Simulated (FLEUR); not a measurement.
# MnH2O2 (Pyrochroite): parallel and opposed starts, part 2 of 2

Wanted: the moments of MnH2O2 (Pyrochroite) and the energy of each order that was tried.

FLEUR MaX-R8.1; PBE with U = 4 eV on Mn d; all-electron FLAPW, Dirac cores, scalar-relativistic bands.

So far, largest spin moment in the muffin-tin sphere (μB): step 2 (run 1 (ferro +)) 4.74; step 3 (start 2: antiferro q=(0,1/2,1/2) +-) 4.72; step 4 (start 3: antiferro q=(0,0,1/2) +-) 4.74.

### 5. Order 4, typed as antiferro q=(0,1/2,0) +-

The cell is doubled to 10 atoms to hold this order. The mesh is halved along the doubled vector, so that both cells sample the same points. The k list default-1 (kpts.xml, not shown) is a Γ-centred 8×4×8 mesh.

The input, inp.xml:

```
<?xml version="1.0" encoding="UTF-8" standalone="no"?>
<fleurInput fleurInputVersion="0.39">
   <comment>
      MnH2O2
   </comment>
   <calculationSetup>
      <cutoffs Kmax="4.4" Gmax="13.2" GmaxXC="13.2" numbands="0"/>
      <scfLoop itmax="120" minDistance="0.0001" maxIterBroyd="15" imix="Anderson" alpha="0.05" precondParam="0.0" spinf="2.0" sdNocoIR="T"/>
      <coreElectrons ctail="T" frcor="F" kcrel="0" coretail_lmax="0"/>
      <xcFunctional name="pbe" relativisticCorrections="F"/>
      <magnetism jspins="2"/>
      <soc l_soc="F" theta="0.0" phi="0.0" spav="F"/>
      <expertModes spex="0" secvar="F"/>
      <geometryOptimization l_f="F" forcealpha="1.0" forcemix="BFGS" epsdisp="0.00001" epsforce="0.00001"/>
      <ldaU l_linMix="F" mixParam="0.05" spinf="1.0"/>
   </calculationSetup>
   <cell>
      <bzIntegration valenceElectrons="58.0" mode="hist" fermiSmearingEnergy="0.00183747">
         <kPointListSelection listName="default-1"/>
         <xi:include xmlns:xi="http://www.w3.org/2001/XInclude" href="kpts.xml"> </xi:include>
      </bzIntegration>
      <xi:include xmlns:xi="http://www.w3.org/2001/XInclude" href="sym.xml"> </xi:include>
      <bulkLattice scale="1.0">
         <bravaisMatrix>
            <row-1>    6.1416099049499993     0.0000000000000000     0.0000000000000000</row-1>
            <row-2>   -6.1416099049499993    10.6375803956438340     0.0000000000000000</row-2>
            <row-3>    0.0000000000000000     0.0000000000000000     8.4659730382080003</row-3>
         </bravaisMatrix>
      </bulkLattice>
   </cell>
   <atomSpecies>
      <species name="Manganese 4.501" element="Mn" atomicNumber="25">
         <mtSphere radius="2.8" gridPoints="925" logIncrement="0.013"/>
         <atomicCutoffs lmax="10" lnonsphr="8"/>
         <electronConfig flipSpins="F">
            <coreConfig>(1s1/2) (2s1/2) (2p1/2) (2p3/2)</coreConfig>
            <valenceConfig>(3s1/2) (3p1/2) (3p3/2) (4s1/2) (3d3/2) (3d5/2)</valenceConfig>
            <stateOccupation state="(3d3/2)" spinUp="1.7505" spinDown="0.2495"/>
            <stateOccupation state="(3d5/2)" spinUp="3.0" spinDown="0.0"/>
         </electronConfig>
         <energyParameters s="4" p="4" d="3" f="4"/>
         <ldaU l="2" U="4.0" J="0.0" l_amf="F"/>
         <lo type="SCLO" l="0" n="3" eDeriv="0"/>
         <lo type="SCLO" l="1" n="3" eDeriv="0"/>
      </species>
      <species name="Manganese -4.501" element="Mn" atomicNumber="25">
         <mtSphere radius="2.8" gridPoints="925" logIncrement="0.013"/>
         <atomicCutoffs lmax="10" lnonsphr="8"/>
         <electronConfig flipSpins="F">
            <coreConfig>(1s1/2) (2s1/2) (2p1/2) (2p3/2)</coreConfig>
            <valenceConfig>(3s1/2) (3p1/2) (3p3/2) (4s1/2) (3d3/2) (3d5/2)</valenceConfig>
            <stateOccupation state="(3d3/2)" spinUp="0.2495" spinDown="1.7505"/>
            <stateOccupation state="(3d5/2)" spinUp="0.0" spinDown="3.0"/>
         </electronConfig>
         <energyParameters s="4" p="4" d="3" f="4"/>
         <ldaU l="2" U="4.0" J="0.0" l_amf="F"/>
         <lo type="SCLO" l="0" n="3" eDeriv="0"/>
         <lo type="SCLO" l="1" n="3" eDeriv="0"/>
      </species>
      <species name="Hydrogen (H)" element="H" atomicNumber="1">
         <mtSphere radius="0.79" gridPoints="263" logIncrement="0.03"/>
         <atomicCutoffs lmax="6" lnonsphr="4"/>
         <electronConfig flipSpins="F">
            <coreConfig></coreConfig>
            <valenceConfig>(1s1/2)</valenceConfig>
            <stateOccupation state="(1s1/2)" spinUp="0.500000" spinDown="0.500000"/>
         </electronConfig>
         <energyParameters s="1" p="2" d="3" f="4"/>
      </species>
      <species name="Oxygen (O)" element="O" atomicNumber="8">
         <mtSphere radius="1.03" gridPoints="341" logIncrement="0.03"/>
         <atomicCutoffs lmax="6" lnonsphr="4"/>
         <electronConfig flipSpins="F">
            <coreConfig>(1s1/2)</coreConfig>
            <valenceConfig>(2s1/2) (2p1/2) (2p3/2)</valenceConfig>
            <stateOccupation state="(2p1/2)" spinUp="0.666667" spinDown="0.666667"/>
            <stateOccupation state="(2p3/2)" spinUp="1.333333" spinDown="1.333333"/>
         </electronConfig>
         <energyParameters s="2" p="2" d="3" f="4"/>
      </species>
   </atomSpecies>
   <atomGroups>
      <atomGroup species="Manganese 4.501">
         <relPos label="                   1">.0000000000 .0000000000 .0000000000</relPos>
         <force calculate="T" relaxXYZ="TTT"/>
      </atomGroup>
      <atomGroup species="Manganese -4.501">
         <relPos label="                   2">.0000000000 1.000/2.000 .0000000000</relPos>
         <force calculate="T" relaxXYZ="TTT"/>
      </atomGroup>
      <atomGroup species="Hydrogen (H)">
         <relPos label="                   3">1.000/3.000 1.000/3.000 .4460000000</relPos>
         <relPos label="                   6">-1.000/3.000 -1.000/3.000 -.4460000000</relPos>
         <force calculate="T" relaxXYZ="TTT"/>
      </atomGroup>
      <atomGroup species="Hydrogen (H)">
         <relPos label="                   4">1.000/3.000 -1.000/6.000 .4460000000</relPos>
         <relPos label="                   5">-1.000/3.000 1.000/6.000 -.4460000000</relPos>
         <force calculate="T" relaxXYZ="TTT"/>
      </atomGroup>
      <atomGroup species="Oxygen (O)">
         <relPos label="                   7">1.000/3.000 1.000/3.000 .2260000000</relPos>
         <relPos label="                  10">-1.000/3.000 -1.000/3.000 -.2260000000</relPos>
         <force calculate="T" relaxXYZ="TTT"/>
      </atomGroup>
      <atomGroup species="Oxygen (O)">
         <relPos label="                   8">1.000/3.000 -1.000/6.000 .2260000000</relPos>
         <relPos label="                   9">-1.000/3.000 1.000/6.000 -.2260000000</relPos>
         <force calculate="T" relaxXYZ="TTT"/>
      </atomGroup>
   </atomGroups>
   <output dos="F" band="F" slice="F">
      <bandDOS minEnergy="-.5*Htr" maxEnergy="0.5*Htr" sigma="0.015" storeEVData="T"/>
      <plotting iplot="0" polar="F">
         <plot TwoD="T" vec1="  1.0  0.0  0.0" vec2="  0.0  1.0  0.0" vec3="  0.0  0.0  1.0" zero="  0.0  0.0  0.0" file="plot"/>
      </plotting>
      <moessbauerParams electricFieldGradient="F" isomerShift="F" coreHyperfine="F" valenceHyperfine="F"/>
   </output>
</fleurInput>
```

The input, crystal.txt:

```
MnH2O2
&input film=F cartesian=F /
3.25000000000  0.00000000000  0.00000000000
-3.25000000000  5.62916512460  0.00000000000
0.00000000000  0.00000000000  4.48000000000
1.8897261246
1.0 1.0 1.0

10
25 0.00000000000  0.00000000000  0.00000000000 : 4.501
25 0.00000000000  0.50000000000  0.00000000000 : -4.501
1 0.33333333340  0.33333333340  0.44600000000
1 0.33333333335  0.83333333335  0.44600000000
1 0.66666666665  0.16666666665  0.55400000000
1 0.66666666660  0.66666666660  0.55400000000
8 0.33333333340  0.33333333340  0.22600000000
8 0.33333333335  0.83333333335  0.22600000000
8 0.66666666665  0.16666666665  0.77400000000
8 0.66666666660  0.66666666660  0.77400000000

&kpt div1=8 div2=4 div3=8 gamma=T /
```

The run is started by

```console
$ OMP_NUM_THREADS=1 inpgen -f crystal.txt > inpgen.log  # inp.xml is then edited as shown
$ OMP_NUM_THREADS=1 mpirun -n 4 fleur_MPI > fleur.log
```

Run time: 5.4 min. Hardware: 4 MPI ranks of Intel Xeon Platinum 8488C (Sapphire Rapids), shared host; peak memory 0.86 GiB; 21 min of CPU time.

Read from the output:

```
free energy                                                       : -71298.2579 eV
program's band gap on this mesh (in a metal only a level spacing) : 1.807 eV
magnetization                                                     : 0 μB
final state                                                       : antiferromagnetic
largest moment                                                    : 4.715 μB
```

It lies 11.6 meV a seeded atom under the first start, and its largest moment is 4.71 μB against 4.74 μB.

### 6. Run 5 (no spin polarisation)

A spinless run shows what the cell costs with no moments; under a U that can hold a penalty on part-filled orbitals beside the lost exchange.

The k list default-1 (kpts.xml, not shown) is a Γ-centred 8×8×8 mesh.

The input, inp.xml:

```
<?xml version="1.0" encoding="UTF-8" standalone="no"?>
<fleurInput fleurInputVersion="0.39">
   <comment>
      MnH2O2
   </comment>
   <calculationSetup>
      <cutoffs Kmax="4.4" Gmax="13.2" GmaxXC="13.2" numbands="0"/>
      <scfLoop itmax="120" minDistance="0.0001" maxIterBroyd="15" imix="Anderson" alpha="0.05" precondParam="0.0" spinf="2.0" sdNocoIR="T"/>
      <coreElectrons ctail="T" frcor="F" kcrel="0" coretail_lmax="0"/>
      <xcFunctional name="pbe" relativisticCorrections="F"/>
      <magnetism jspins="1"/>
      <soc l_soc="F" theta="0.0" phi="0.0" spav="F"/>
      <expertModes spex="0" secvar="F"/>
      <geometryOptimization l_f="F" forcealpha="1.0" forcemix="BFGS" epsdisp="0.00001" epsforce="0.00001"/>
      <ldaU l_linMix="F" mixParam="0.05" spinf="1.0"/>
   </calculationSetup>
   <cell>
      <bzIntegration valenceElectrons="29.0" mode="hist" fermiSmearingEnergy="0.00183747">
         <kPointListSelection listName="default-1"/>
         <xi:include xmlns:xi="http://www.w3.org/2001/XInclude" href="kpts.xml"> </xi:include>
      </bzIntegration>
      <xi:include xmlns:xi="http://www.w3.org/2001/XInclude" href="sym.xml"> </xi:include>
      <bulkLattice scale="1.0">
         <bravaisMatrix>
            <row-1>    6.1416099049499993     0.0000000000000000     0.0000000000000000</row-1>
            <row-2>   -3.0708049524749996     5.3187901978219170     0.0000000000000000</row-2>
            <row-3>    0.0000000000000000     0.0000000000000000     8.4659730382080003</row-3>
         </bravaisMatrix>
      </bulkLattice>
   </cell>
   <atomSpecies>
      <species name="Manganese (Mn)" element="Mn" atomicNumber="25">
         <mtSphere radius="2.8" gridPoints="925" logIncrement="0.013"/>
         <atomicCutoffs lmax="10" lnonsphr="8"/>
         <electronConfig flipSpins="F">
            <coreConfig>(1s1/2) (2s1/2) (2p1/2) (2p3/2)</coreConfig>
            <valenceConfig>(3s1/2) (3p1/2) (3p3/2) (4s1/2) (3d3/2) (3d5/2)</valenceConfig>
            <stateOccupation state="(3d3/2)" spinUp="1.000000" spinDown="1.000000"/>
            <stateOccupation state="(3d5/2)" spinUp="1.500000" spinDown="1.500000"/>
         </electronConfig>
         <energyParameters s="4" p="4" d="3" f="4"/>
         <ldaU l="2" U="4.0" J="0.0" l_amf="F"/>
         <lo type="SCLO" l="0" n="3" eDeriv="0"/>
         <lo type="SCLO" l="1" n="3" eDeriv="0"/>
      </species>
      <species name="Hydrogen (H)" element="H" atomicNumber="1">
         <mtSphere radius="0.79" gridPoints="263" logIncrement="0.03"/>
         <atomicCutoffs lmax="6" lnonsphr="4"/>
         <electronConfig flipSpins="F">
            <coreConfig></coreConfig>
            <valenceConfig>(1s1/2)</valenceConfig>
            <stateOccupation state="(1s1/2)" spinUp="0.500000" spinDown="0.500000"/>
         </electronConfig>
         <energyParameters s="1" p="2" d="3" f="4"/>
      </species>
      <species name="Oxygen (O)" element="O" atomicNumber="8">
         <mtSphere radius="1.03" gridPoints="341" logIncrement="0.03"/>
         <atomicCutoffs lmax="6" lnonsphr="4"/>
         <electronConfig flipSpins="F">
            <coreConfig>(1s1/2)</coreConfig>
            <valenceConfig>(2s1/2) (2p1/2) (2p3/2)</valenceConfig>
            <stateOccupation state="(2p1/2)" spinUp="0.666667" spinDown="0.666667"/>
            <stateOccupation state="(2p3/2)" spinUp="1.333333" spinDown="1.333333"/>
         </electronConfig>
         <energyParameters s="2" p="2" d="3" f="4"/>
      </species>
   </atomSpecies>
   <atomGroups>
      <atomGroup species="Manganese (Mn)">
         <relPos label="                   1">.0000000000 .0000000000 .0000000000</relPos>
         <force calculate="T" relaxXYZ="TTT"/>
      </atomGroup>
      <atomGroup species="Hydrogen (H)">
         <relPos label="                   2">1.000/3.000 -1.000/3.000 .4460000000</relPos>
         <relPos label="                   3">-1.000/3.000 1.000/3.000 -.4460000000</relPos>
         <force calculate="T" relaxXYZ="TTT"/>
      </atomGroup>
      <atomGroup species="Oxygen (O)">
         <relPos label="                   4">1.000/3.000 -1.000/3.000 .2260000000</relPos>
         <relPos label="                   5">-1.000/3.000 1.000/3.000 -.2260000000</relPos>
         <force calculate="T" relaxXYZ="TTT"/>
      </atomGroup>
   </atomGroups>
   <output dos="F" band="F" slice="F">
      <bandDOS minEnergy="-.5*Htr" maxEnergy="0.5*Htr" sigma="0.015" storeEVData="T"/>
      <plotting iplot="0" polar="F">
         <plot TwoD="T" vec1="  1.0  0.0  0.0" vec2="  0.0  1.0  0.0" vec3="  0.0  0.0  1.0" zero="  0.0  0.0  0.0" file="plot"/>
      </plotting>
      <moessbauerParams electricFieldGradient="F" isomerShift="F" coreHyperfine="F" valenceHyperfine="F"/>
   </output>
</fleurInput>
```

The input, crystal.txt:

```
MnH2O2
&input film=F cartesian=F /
3.25000000000  0.00000000000  0.00000000000
-1.62500000000  2.81458256230  0.00000000000
0.00000000000  0.00000000000  4.48000000000
1.8897261246
1.0 1.0 1.0

5
25 0.00000000000  0.00000000000  0.00000000000
1 0.33333333333  0.66666666667  0.44600000000
1 0.66666666667  0.33333333333  0.55400000000
8 0.33333333333  0.66666666667  0.22600000000
8 0.66666666667  0.33333333333  0.77400000000

&kpt div1=8 div2=8 div3=8 gamma=T /
```

The job ended after 43 s (4 MPI ranks; peak memory 0.27 GiB; 2.8 min of CPU time).

This step gave:

* free energy: -35644.8524 eV
* program's band gap on this mesh (in a metal only a level spacing): 2.46e-4 eV
* final state: non-magnetic (no spin polarisation)

It lies 4265 meV a seeded atom over the first start.

### 7. The states side by side

Free energies are divided by the number of seeded atoms, so that cells of unlike size compare. Wavevectors q in the names are fractions of the primitive cell's reciprocal vectors.

Orders:

| start | final state | typed order kept | energy over the lowest (meV a seeded atom) | largest sphere moment (μB) | net moment (μB a primitive cell) | mesh matched | CPU time (s) |
| --- | --- | --- | --- | --- | --- | --- | --- |
| ferro + | ferromagnetic | yes | 11.59 | 4.743 | 5 | yes | 129.7 |
| antiferro q=(0,1/2,1/2) +- | antiferromagnetic | yes | 0.6837 | 4.716 | 0 | yes | 1368 |
| antiferro q=(0,0,1/2) +- | antiferromagnetic | yes | 9.149 | 4.741 | 0 | yes | 368.9 |
| antiferro q=(0,1/2,0) +- | antiferromagnetic | yes | 0 | 4.715 | 0 | yes | 1290 |
| no spin polarisation | non-magnetic | - | 4277 | 0 | 0 | yes | 169.2 |

### 8. What came out

```json
{"lowest state found": "antiferromagnetic (typed antiferro q=(0,1/2,0) +-)", "largest site spin moment": "4.71 μB", "next finished state": "antiferromagnetic, 0.684 meV a seeded atom higher", "spinless run over the lowest (under a U no clean measure of the moments)": "4277 meV a seeded atom"}
```

What this shows: The lowest state found is antiferromagnetic, reached from the start antiferro q=(0,1/2,0) +-, with moments up to 4.71 μB. The two lowest states lie so close that the mesh, the functional or spin–orbit coupling could swap them. Under a U a spinless run can be left with part-filled orbitals, which the U penalises, or fall into a low-spin state, so its energy is no clean measure of what the moments gain. Only 5 starts were tried; other patterns of signs, canted and longer-period orders were not.

[Logs and program files are shortened in this print: banners, set-up blocks, solver, clock and traceback lines can be left out without a mark of their own.]

[Logs are printed without paths, hosts, clocks, repeated set-up lines and the standing remarks that a program may print on its own settings, such as how far it seeks lower states.]

[Hosts, paths, dates, database ids (printed as entryN), source tags and the programs' standing remarks are cut or masked in the printed files.]

[Where a cell is said to come from a database of computed structures, the database is the Materials Project.]
